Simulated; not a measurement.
# SnSe2: convergence and level of theory in optics

Aim: to see which settings the spectrum of SnSe2 depends on, and what each costs.

Main program and level: unnamed code; DFT, PBE, plane-wave PAW, default files, scalar-relativistic, independent-particle optical response without local fields.

Most raw output is cut from this account.

## 1. The structure

The cell holds 3 atoms: 1 Sn and 2 Se. Its edges and angles: a = 3.811 Å, b = 3.811 Å, c = 29.911 Å, α = 90.0°, β = 90.0°, γ = 120.0°. It derives from SnSe2. One layer cut from layered SnSe2. Vacuum lies along c. The height across the vacuum is the one that the program set for its solve, not the one typed.

## 2. Relaxation

Spectra hang on bond lengths, so the cell is first brought to its minimum.

This step: DFT, PBE, plane-wave PAW, default files, scalar-relativistic, relaxation.

input.yaml reads:

```yaml
crystal:
  lattice:
    - [3.811, 0.0, 0.0]
    - [-1.9055, 3.30042281, 0.0]
    - [0.0, 0.0, 19.055728]
  atoms:
    - { symbol: Sn, position: [0.0, 0.0, 0.5] }
    - { symbol: Se, position: [0.33333333, 0.66666667, 0.41982127] }
    - { symbol: Se, position: [0.66666667, 0.33333333, 0.58017873] }
  periodic: [true, true, false]
kpoints:
  mp_grid: { grid: [8, 8, 1] }
scf:
  occupations: { method: fermi_dirac, width: 0.05 }
hamiltonian:
  xc: pbe
  pseudopotentials: { kind: paw }
output:
  forces: true
  stress: true
relax:
  f_tol: 0.02
  max_steps: 50
  cell: {}
```

Started as:

```bash
> dft run input.yaml --threads 4 --pin off --max-ram 8192MiB --backend cpu --events-out ev --progress --plain --runs-dir out
```

Run time: 7.5 s. Hardware: 4 threads of Arm Neoverse V2, shared host; peak memory 0.65 GiB.

With the open boundary the program solves in a cell lengthened to 29.9 Å along the normal; volumes below are of that cell.

Relaxation path:

| step | energy less that of the first step (eV) | largest force component (eV/Å) | volume (Å³) |
| --- | --- | --- | --- |
| 1 | 0.0000 | 0.8660 | 376.22 |
| 2 | 0.0436 | 1.0063 | 380.31 |
| 3 | -0.0847 | 0.0932 | 385.85 |
| 4 | -0.0859 | 0.0126 | 387.08 |
| 5* | -0.0863 | 0.0130 | 387.08 |

Relaxation steps marked * repeat the geometry before them on a plane-wave basis chosen anew for their cell, so energy and pressure can jump there. Relaxation step 2 was tried and not accepted.

Forces are held to the 12 operations that the run works with; a distortion that breaks them can't arise in this run.

| cell as run | before | after | change |
| --- | --- | --- | --- |
| a (Å) | 3.811 | 3.866 | +1.4 % |
| b (Å) | 3.811 | 3.866 | +1.4 % |

The atoms that moved most (Å, along periodic axes as changes of fractional coordinates times the final cell, across vacuum about the mean position):

| atom | dx | dy | dz | length |
| --- | --- | --- | --- | --- |
| Se2 | 0.000 | 0.000 | -0.069 | 0.069 |
| Se3 | 0.000 | 0.000 | 0.069 | 0.069 |

The relaxed structure:

```xyz
3
Lattice="3.8656 0.0000 0.0000 -1.9328 3.3477 0.0000 0.0000 0.0000 29.9115" Properties=species:S:1:pos:R:3
Sn    0.0000    0.0000    9.5279
Se    0.0000    2.2318    7.9306
Se    1.9328    1.1159   11.1252
```

The relaxation ends with a largest force component of 0.013 eV/Å.

## 3. Spectrum

With the density converged, the vertical transitions are summed over the zone.

This step: DFT, PBE, plane-wave PAW, default files, scalar-relativistic, independent-particle optical response without local fields.

input.yaml reads:

```yaml
crystal:
  lattice:
    - [3.865570654, 0.0, 0.0]
    - [-1.932785327, 3.3476823865, 0.0]
    - [0.0, 0.0, 18.19]
  atoms:
    - { symbol: Sn, position: [0.0, 0.0, 0.5] }
    - { symbol: Se, position: [0.3333333333, 0.6666666667, 0.4121880472] }
    - { symbol: Se, position: [0.6666666667, 0.3333333333, 0.5878119528] }
kpoints:
  mp_grid: { grid: [8, 8, 1] }
scf:
  occupations: { method: fixed }
hamiltonian:
  xc: pbe
  pseudopotentials: { kind: paw }
output:
  optics:
    e_range: [0, 20]
    de: 0.05
    sigma: 0.1
    nscf_kmesh: { grid: [15, 15, 1] }
    bands: { spectra_wanted_up_to: 20 }
```

Elapsed: 31 s, on 4 threads; peak memory 1.4 GiB; 2 min of CPU time.

Numbers from this step:

```
static polarisability along x                         : 5.327 Å
onset (0.5 % absorbance, or the direct gap if higher) : 1.359 eV
strongest absorbance peak                             : 4.444 eV
peak absorbance                                       : 24.20 %
least direct gap on the mesh                          : 1.116 eV
bands summed                                          : 96
spectra valid up to                                   : 26.40 eV
program's estimate of the k-sum error in Im epsilon   : 0.05 %
electrons in the f-sum                                : 21.03
```

The absorbance of the free sheet, E ∥ x or y has structure finer than the step of the table below, so its rows give means over 0.5 eV, whole bins alone (the curve runs from 0 to 20 eV). Peaks (eV: height): 3.30: 21.6, 4.45: 24.2, 5.65: 17.1, 6.05: 17.2, 8.40: 13.1.

The absorbance of the free sheet, E ∥ x or y by photon energy; means over each step:

| photon energy (eV) | absorbance of the free sheet, E ∥ x or y (%) |
| --- | --- |
| 0.5 | 0 |
| 1.0 | 0.0661 |
| 1.5 | 0.889 |
| 2.0 | 3.29 |
| 2.5 | 5.35 |
| 3.0 | 12.6 |
| 3.5 | 14.4 |
| 4.0 | 13.0 |
| 4.5 | 19.7 |
| 5.0 | 14.6 |
| 5.5 | 13.6 |
| 6.0 | 14.8 |
| 6.5 | 9.50 |
| 7.0 | 5.85 |
| 7.5 | 4.93 |
| 8.0 | 8.83 |
| 8.5 | 12.0 |
| 9.0 | 8.14 |
| 9.5 | 6.57 |
| 10.0 | 4.72 |
| 10.5 | 4.36 |
| 11.0 | 5.91 |
| 11.5 | 5.06 |
| 12.0 | 4.21 |
| 12.5 | 4.05 |
| 13.0 | 3.62 |
| 13.5 | 3.71 |
| 14.0 | 2.91 |
| 14.5 | 2.61 |
| 15.0 | 2.62 |
| 15.5 | 2.00 |
| 16.0 | 1.60 |
| 16.5 | 1.64 |
| 17.0 | 2.09 |
| 17.5 | 1.57 |
| 18.0 | 1.52 |
| 18.5 | 1.30 |
| 19.0 | 1.16 |
| 19.5 | 1.42 |

## 4. Functional r2SCAN

r2SCAN is a meta-GGA; through the kinetic-energy density it tends to open gaps somewhat over a GGA.

This step: DFT, r2SCAN, plane-wave PAW, default files, scalar-relativistic, independent-particle optical response without local fields.

Edit input.yaml of step 3 so:

```diff
@@ -14,3 +14,3 @@
 hamiltonian:
-  xc: pbe
+  xc: r2scan
   pseudopotentials: { kind: paw }
```

It took 62 s on 4 threads; peak memory 1.6 GiB; 4 min of CPU time.

Read-outs, printed or worked out from the files:

```
static polarisability along x                         : 4.413 Å
onset (0.5 % absorbance, or the direct gap if higher) : 1.699 eV
strongest absorbance peak                             : 4.961 eV
peak absorbance                                       : 25.86 %
least direct gap on the mesh                          : 1.395 eV
bands summed                                          : 95
spectra valid up to                                   : 27.15 eV
electrons in the f-sum                                : 21.87
```

The absorbance of the free sheet has structure finer than the step of the table below, so its rows give means over 0.5 eV, whole bins alone (the curve runs from 0 to 20 eV). Peaks (eV: height): base run 3.30: 21.6, 4.45: 24.2, 5.65: 17.1, 6.05: 17.2, 8.40: 13.1; functional r2SCAN 3.65: 20.6, 4.95: 25.8, 6.20: 17.0, 6.55: 17.7, 8.85: 13.0.

The runs together. Table of absorbance of the free sheet by photon energy; means over each step:

| photon energy (eV) | base run (%) | functional r2SCAN (%) |
| --- | --- | --- |
| 0.5 | 0 | 0 |
| 1.0 | 0.0661 | 1.2e-4 |
| 1.5 | 0.889 | 0.238 |
| 2.0 | 3.29 | 1.18 |
| 2.5 | 5.35 | 4.03 |
| 3.0 | 12.6 | 5.98 |
| 3.5 | 14.4 | 16.0 |
| 4.0 | 13.0 | 11.2 |
| 4.5 | 19.7 | 12.6 |
| 5.0 | 14.6 | 20.9 |
| 5.5 | 13.6 | 15.0 |
| 6.0 | 14.8 | 13.4 |
| 6.5 | 9.50 | 15.4 |
| 7.0 | 5.85 | 10.1 |
| 7.5 | 4.93 | 5.70 |
| 8.0 | 8.83 | 5.13 |
| 8.5 | 12.0 | 7.58 |
| 9.0 | 8.14 | 12.2 |
| 9.5 | 6.57 | 8.95 |
| 10.0 | 4.72 | 7.35 |
| 10.5 | 4.36 | 5.39 |
| 11.0 | 5.91 | 4.37 |
| 11.5 | 5.06 | 5.62 |
| 12.0 | 4.21 | 5.56 |
| 12.5 | 4.05 | 4.80 |
| 13.0 | 3.62 | 4.41 |
| 13.5 | 3.71 | 4.08 |
| 14.0 | 2.91 | 4.01 |
| 14.5 | 2.61 | 3.25 |
| 15.0 | 2.62 | 2.88 |
| 15.5 | 2.00 | 2.75 |
| 16.0 | 1.60 | 2.62 |
| 16.5 | 1.64 | 1.89 |
| 17.0 | 2.09 | 1.71 |
| 17.5 | 1.57 | 1.81 |
| 18.0 | 1.52 | 2.16 |
| 18.5 | 1.30 | 1.59 |
| 19.0 | 1.16 | 1.54 |
| 19.5 | 1.42 | 1.37 |

The static polarisability goes from 5.33 to 4.41 Å, the least direct gap goes from 1.12 to 1.39 eV, the onset goes from 1.36 to 1.70 eV and the strongest peak goes from 4.44 to 4.96 eV, at 2.0 times the base run's time.

## 5. Line width, 0.3 eV

The broadening is typed; it stands in for lifetimes and for the finite mesh, and it sets peak heights.

This step: DFT, PBE, plane-wave PAW, default files, scalar-relativistic, independent-particle optical response without local fields.

Edit input.yaml of step 4 so:

```diff
@@ -14,3 +14,3 @@
 hamiltonian:
-  xc: r2scan
+  xc: pbe
   pseudopotentials: { kind: paw }
@@ -20,3 +20,3 @@
     de: 0.05
-    sigma: 0.1
+    sigma: 0.3
     nscf_kmesh: { grid: [15, 15, 1] }
```

The job ended after 27 s (4 threads; peak memory 1.4 GiB).

Read-outs, printed or worked out from the files:

```
static polarisability along x                         : 5.348 Å
onset (0.5 % absorbance, or the direct gap if higher) : 1.340 eV
strongest absorbance peak                             : 4.511 eV
peak absorbance                                       : 19.19 %
least direct gap on the mesh                          : 1.116 eV
bands summed                                          : 100
spectra valid up to                                   : 27.05 eV
program's estimate of the k-sum error in Im epsilon   : 0.06 %
electrons in the f-sum                                : 21.43
```

The absorbance of the free sheet has structure finer than the step of the table below, so its rows give means over 0.5 eV, whole bins alone (the curve runs from 0 to 20 eV). Peaks (eV: height): base run 3.30: 21.6, 4.45: 24.2, 5.65: 17.1, 6.05: 17.2, 8.40: 13.1; line width, 0.3 eV 3.30: 16.5, 4.50: 19.2, 8.40: 12.0.

The runs together. The absorbance of the free sheet by photon energy; means over each step:

| photon energy (eV) | base run (%) | line width, 0.3 eV (%) |
| --- | --- | --- |
| 0.5 | 0 | 9.8e-4 |
| 1.0 | 0.0661 | 0.110 |
| 1.5 | 0.889 | 0.943 |
| 2.0 | 3.29 | 3.21 |
| 2.5 | 5.35 | 5.66 |
| 3.0 | 12.6 | 12.4 |
| 3.5 | 14.4 | 14.7 |
| 4.0 | 13.0 | 13.9 |
| 4.5 | 19.7 | 18.4 |
| 5.0 | 14.6 | 15.0 |
| 5.5 | 13.6 | 13.8 |
| 6.0 | 14.8 | 14.7 |
| 6.5 | 9.50 | 9.91 |
| 7.0 | 5.85 | 5.98 |
| 7.5 | 4.93 | 5.33 |
| 8.0 | 8.83 | 8.81 |
| 8.5 | 12.0 | 11.4 |
| 9.0 | 8.14 | 8.47 |
| 9.5 | 6.57 | 6.56 |
| 10.0 | 4.72 | 4.83 |
| 10.5 | 4.36 | 4.60 |
| 11.0 | 5.91 | 5.69 |
| 11.5 | 5.06 | 5.05 |
| 12.0 | 4.21 | 4.26 |
| 12.5 | 4.05 | 4.01 |
| 13.0 | 3.62 | 3.73 |
| 13.5 | 3.71 | 3.59 |
| 14.0 | 2.91 | 2.93 |
| 14.5 | 2.61 | 2.65 |
| 15.0 | 2.62 | 2.56 |
| 15.5 | 2.00 | 2.04 |
| 16.0 | 1.60 | 1.64 |
| 16.5 | 1.64 | 1.69 |
| 17.0 | 2.09 | 1.97 |
| 17.5 | 1.57 | 1.64 |
| 18.0 | 1.52 | 1.49 |
| 18.5 | 1.30 | 1.30 |
| 19.0 | 1.16 | 1.21 |
| 19.5 | 1.42 | 1.38 |

The static polarisability goes from 5.33 to 5.35 Å, the least direct gap stays at 1.12 eV, the onset goes from 1.36 to 1.34 eV and the strongest peak goes from 4.44 to 4.51 eV, at about the same cost.

## 6. Cost and result

Times are for 4 threads of Arm Neoverse V2, shared host. The series side by side:

| no. | run | static polarisability along x (Å) | onset (0.5 % absorbance, or the direct gap if higher) (eV) | least direct gap on the mesh (eV) | strongest absorbance peak (eV) | time | memory (GiB) |
| --- | --- | --- | --- | --- | --- | --- | --- |
| 1 | spectrum | 5.327 | 1.359 | 1.116 | 4.444 | 31 s | 1.4 |
| 2 | functional r2SCAN | 4.413 | 1.699 | 1.395 | 4.961 | 62 s | 1.6 |
| 3 | line width, 0.3 eV | 5.348 | 1.340 | 1.116 | 4.511 | 27 s | 1.4 |

## 7. Outcome

```yaml
static_polarisability_along_x: 5.33 Å
onset_0p5_absorbance_or_the_direct_gap_if_higher: 1.36 eV
strongest_absorbance_peak: 4.44 eV
peak_absorbance: 24.2 %
```

The static polarisability moves most in “functional r2SCAN” (-17 %). It changes by under 1 % in “line width, 0.3 eV”. In the base run the highest peak of the absorbance is 24.2 % of normally incident light, at 4.44 eV (E ∥ x, up to 20 eV). Across the runs of step 6 the static polarisability along x runs from 4.41 Å (functional r2SCAN) to 5.35 Å (line width, 0.3 eV), while the wall time spans a factor of 2.3. Excitons and phonon-assisted transitions are missing, and so are local fields; PBE gaps are as a rule too small, which pulls the onset down and the polarisability up. In the base run ε includes the program's bounded estimate of what the bands above those summed add. Spin-orbit coupling is left out although heavy atoms are present. In the base run the cell is 18.2 Å high, and the in-plane polarisability is (ε − 1) times that height over 4π; a run in another cell uses its own height.

[Logs are printed without paths, hosts, clocks, repeated set-up lines and the standing remarks that a program may print on its own settings, such as how far it seeks lower states.]

[Hosts, paths, dates, database ids (printed as entryN), source tags and the programs' standing remarks are cut or masked in the printed files.]
